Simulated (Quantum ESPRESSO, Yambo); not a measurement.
KF (Carobbiite), treated twice.

```xyz
2
Lattice="0.0000 2.6719 2.6719 2.6719 0.0000 2.6719 2.6719 2.6719 0.0000" Properties=species:S:1:pos:R:3 pbc="T T T"
K     0.0000    0.0000    0.0000
F     2.6719    2.6719    2.6719
```

The cell and positions come from the Crystallography Open Database and are kept as given unless a step says otherwise.

The first (Yambo, G0W0 on PBE, norm-conserving files, 4×4×4 mesh, 64 bands, screening to 129.3 eV, Godby-Needs plasmon pole) moved the gap on the mesh from 6.20 eV to 9.51 eV.

**Question.** What gap does the second give (Yambo, evGW0 on PBE, norm-conserving files, 4×4×4 mesh, 64 bands, screening to 129.3 eV, Godby-Needs plasmon pole, carried to self-consistency)?

9.82 eV, that is +0.32 eV from the first. Updating the levels in G widens the gap a little.

The 4×4×4 mesh is coarse for this cell, which bears on the long-range parts of exchange and screening.

Measured cost of this study's runs, whether or not they are used above (PBE, KF, 2 atoms, cutoff 72 Ry), all on 4 MPI ranks of Arm Neoverse V2, shared host:

| program | run | k-mesh | bands | wall time |
| --- | --- | --- | --- | --- |
| Quantum ESPRESSO's pw.x | SCF | 6×6×6 | – | 3 s |
| Quantum ESPRESSO's pw.x | states at fixed density | 4×4×4 | 64 | 2.8 s |

Each time is that of one step. Some steps read the files of earlier runs, which need not all be listed here.

[Paths, hosts, dates, memory and timing lines, banners, echoed tables and standing remarks are left out of the program output.]

[Logs are printed without paths, hosts, clocks, repeated set-up lines and the standing remarks that a program may print on its own settings, such as how far it seeks lower states.]

[Runs of the session that timed out or met a known fault of the program may be left out.]

[Hosts, paths, dates, database ids (printed as entryN), source tags and the programs' standing remarks are cut or masked in the printed files.]

[This study's Quantum ESPRESSO runs used version 7.5.]
